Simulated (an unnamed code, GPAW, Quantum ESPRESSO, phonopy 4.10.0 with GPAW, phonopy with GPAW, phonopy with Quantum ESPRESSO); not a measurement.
# HfPbO3 (Pm-3m): zone-centre modes from displaced atoms, part 2 of 2

Aim: the zone-centre modes of HfPbO3 (Pm-3m) from the forces on displaced atoms, in more than one program.

Quantum ESPRESSO 7.5; DFT LDA, scalar-relativistic, plane waves, JTH PAW pseudopotentials (first level; the others are named where they enter).

So far, highest optical zone-centre mode (no LO-TO term) (cm⁻¹): step 5 (force constants by phonopy, Quantum ESPRESSO LDA (own cell)) 608; step 8 (force constants by phonopy, GPAW LDA (own cell)) 602.

**10. Forces on displaced atoms, GPAW LDA dzp**

Atomic orbitals (dzp) on a grid make a smaller and less complete basis than plane waves.

This step: DFT LDA, scalar-relativistic, numerical atomic orbitals (dzp), GPAW PAW setups (GPAW 26.7.0).

forces.py reads:

```python
import os
import numpy as np
from ase.io import read, write
from gpaw import GPAW, FermiDirac
from glob import glob
from ase.parallel import parprint, world

def calculator(label):
    return GPAW(mode='lcao', basis='dzp', h=0.14, xc='LDA', kpts={'size': (6, 6, 6), 'gamma': True},
                occupations=FermiDirac(0.01), convergence={'density': 1e-7}, maxiter=200, txt=label + '.txt')

forces = []
for name in sorted(glob('POSCAR-*')):
    atoms = read(name, format='vasp')
    atoms.calc = calculator(name.replace('POSCAR', 'disp'))
    forces.append(atoms.get_forces())
    parprint(name, 'energy', round(atoms.get_potential_energy(), 6), 'eV  largest force', round(float(abs(forces[-1]).max()), 5), 'eV/A', flush=True)
if world.rank == 0:
    np.save('forces.npy', np.array(forces))
```

POSCAR reads:

```
Hf Pb O 
 1.0000000000000000
     4.0731880000000009    0.0000000000000000    0.0000000000000000
     0.0000000000000000    4.0731880000000009    0.0000000000000000
     0.0000000000000000    0.0000000000000000    4.0731880000000009
 Hf  Pb  O  
   1   1   3
Direct
  0.5000000000000000  0.5000000000000000  0.5000000000000000
  0.0000000000000000  0.0000000000000000  0.0000000000000000
  0.0000000000000000  0.5000000000000000  0.5000000000000000
  0.5000000000000000  0.0000000000000000  0.5000000000000000
  0.5000000000000000  0.5000000000000000  0.0000000000000000
```

displace.py reads:

```python
import phonopy
from phonopy.interface.calculator import read_crystal_structure, write_supercells_with_displacements

cell, info = read_crystal_structure('POSCAR', interface_mode='vasp')
ph = phonopy.Phonopy(cell, supercell_matrix=[1, 1, 1], primitive_matrix='P')
ph.generate_displacements(distance=0.01)
write_supercells_with_displacements('vasp', ph.supercell, ph.supercells_with_displacements)
ph.save('phonopy_disp.yaml')
print(len(ph.supercells_with_displacements), 'displaced supercells of', len(ph.supercell), 'atoms')
```

The run is started by

```sh
$ python displace.py
$ mpirun -n 4 gpaw python forces.py
```

Worked out from the results:

* net force left over, by displaced cell: 0.00102, 0.01387, 0.00199 eV/Å

The largest force components lie between 0.029 and 0.16 eV/Å. The forces don't sum to zero: up to 0.014 eV/Å is left over, a ripple of the grid that the frequencies inherit.

**11. Force constants by phonopy, GPAW LDA dzp**

phonons.py reads:

```python
import numpy as np
import phonopy

ph = phonopy.load('phonopy_disp.yaml', produce_fc=False, is_nac=False)
f = np.load('forces.npy')
ph.forces = f - f.mean(axis=1, keepdims=True)
ph.produce_force_constants()
ph.symmetrize_force_constants()
ph.run_qpoints([[0, 0, 0]])
print('THz', np.round(ph.qpoints.frequencies[0], 3))
ph.set_irreps([0, 0, 0], degeneracy_tolerance=0.05)
ph.show_irreps()
```

The run is started by

```sh
$ python phonons.py
```

Worked out from the results:

| Item | Value |
| --- | --- |
| highest optical zone-centre mode (no LO-TO term) | 639.3 cm⁻¹ |
| lowest optical zone-centre mode | -137.0 cm⁻¹ |

No LO-TO term; unit eigenvectors of the mass-weighted matrix. Modes at Γ, with each element's share of the kinetic energy (negative means imaginary):

```csv
mode,frequency (cm⁻¹),symmetry,Hf %,Pb %,O %
1,-137.0,T1u,3,29,68
2,-137.0,T1u,3,29,68
3,-137.0,T1u,3,29,68
4,0.0,T1u,41,48,11
5,0.0,T1u,41,48,11
6,0.0,T1u,41,48,11
7,99.6,T2u,0,0,100
8,99.6,T2u,0,0,100
9,99.6,T2u,0,0,100
10,134.7,T1u,53,23,24
11,134.7,T1u,53,23,24
12,134.7,T1u,53,23,24
13,639.3,T1u,3,0,97
14,639.3,T1u,3,0,97
15,639.3,T1u,3,0,97
```

The highest optical mode goes from 608 cm⁻¹ in the first level to 639 cm⁻¹ in the same cell.

**12. Side by side: Quantum ESPRESSO LDA JTH PAW 50 (own cell) and GPAW LDA dzp**

Numbers from this step:

```
root-mean-square difference : 18.49 cm⁻¹
largest difference          : 31.37 cm⁻¹
```

Optical modes, paired by symmetry label. Frequencies side by side, by row:

```csv
q (reciprocal lattice),mode,Quantum ESPRESSO LDA JTH PAW 50 (own cell) (cm⁻¹),GPAW LDA dzp (cm⁻¹)
0 0 0,1,-122.1,-137
0 0 0,2,-122.1,-137
0 0 0,3,-122.1,-137
0 0 0,7,103.7,99.64
0 0 0,8,103.7,99.64
0 0 0,9,103.7,99.64
0 0 0,10,146.7,134.7
0 0 0,11,146.7,134.7
0 0 0,12,146.7,134.7
0 0 0,13,608,639.3
0 0 0,14,608,639.3
0 0 0,15,608,639.3
```

The largest difference on the solved modes is 31.4 cm⁻¹, 5.2 % of the first level's highest frequency, on a mode that goes from 608 to 639 cm⁻¹.

**13. The ladder**

Results are set side by side.

Optical modes at the zone centre, no LO-TO term. Levels:

```csv
level,volume (Å³/atom),highest (cm⁻¹),median (cm⁻¹),lowest optical (cm⁻¹),imaginary modes
Quantum ESPRESSO LDA JTH PAW 50 (own cell),13.52,608,125.2,-122.1,3
GPAW LDA 650 (own cell),13.61,601.5,112.1,-129.4,3
GPAW LDA dzp,13.52,639.3,117.2,-137,3
```

The highest mode spans 601.5 to 639.3 cm⁻¹ over the rows.

**14. Results**

```json
{
 "space group after relaxation": "Pm-3m",
 "highest and lowest optical mode, Quantum ESPRESSO LDA JTH PAW 50 (own cell)": "608 and -122 cm⁻¹",
 "highest and lowest optical mode, GPAW LDA 650 (own cell)": "602 and -129 cm⁻¹",
 "highest and lowest optical mode, GPAW LDA dzp": "639 and -137 cm⁻¹",
 "highest optical zone-centre mode (no LO-TO term) (first level)": "608.0 cm⁻¹"
}
```

In words: With Quantum ESPRESSO LDA the optical modes of HfPbO3 at the zone centre run from 122i to 608 cm⁻¹, so the structure is a saddle point at this level. Without the LO-TO term the highest polar mode is the transverse one. In the first level's cell, GPAW LDA dzp misses Quantum ESPRESSO LDA JTH PAW 50 by 3.0 % of its highest frequency (root mean square). Each in its own relaxed cell, GPAW LDA 650 misses Quantum ESPRESSO LDA JTH PAW 50 by 1.9 % of its highest frequency (root mean square). GPAW LDA 650 (own cell) and GPAW LDA dzp stand 3.5 % apart by the same measure. Imaginary modes count as negative numbers here; near zero a small change of the force constants moves a frequency far, so these shares overstate differences in soft modes and another measure could rank the levels otherwise. The forces of GPAW LDA dzp don't sum to zero, a ripple of the grid, which takes part in the differences above. Every level has imaginary modes at the zone centre, so this structure is a saddle point. No LO-TO term was added to the displaced-cell results, so polar modes near Γ lack their splitting. These are harmonic frequencies at zero temperature: anharmonic shifts and linewidths and thermal expansion are left out. Spin-orbit coupling is left out, which can matter for the heavy elements here. The unnamed code's run uses PAW files made for PBE under another functional. The structure comes from a database and need not be the phase that is stable at ambient conditions.

[Host names and launcher messages were left out of these logs when they were recorded.]

[Logs are printed without paths, hosts, clocks, repeated set-up lines and the standing remarks that a program may print on its own settings, such as how far it seeks lower states.]

[Hosts, paths, dates, database ids (printed as entryN), source tags and the programs' standing remarks are cut or masked in the printed files.]
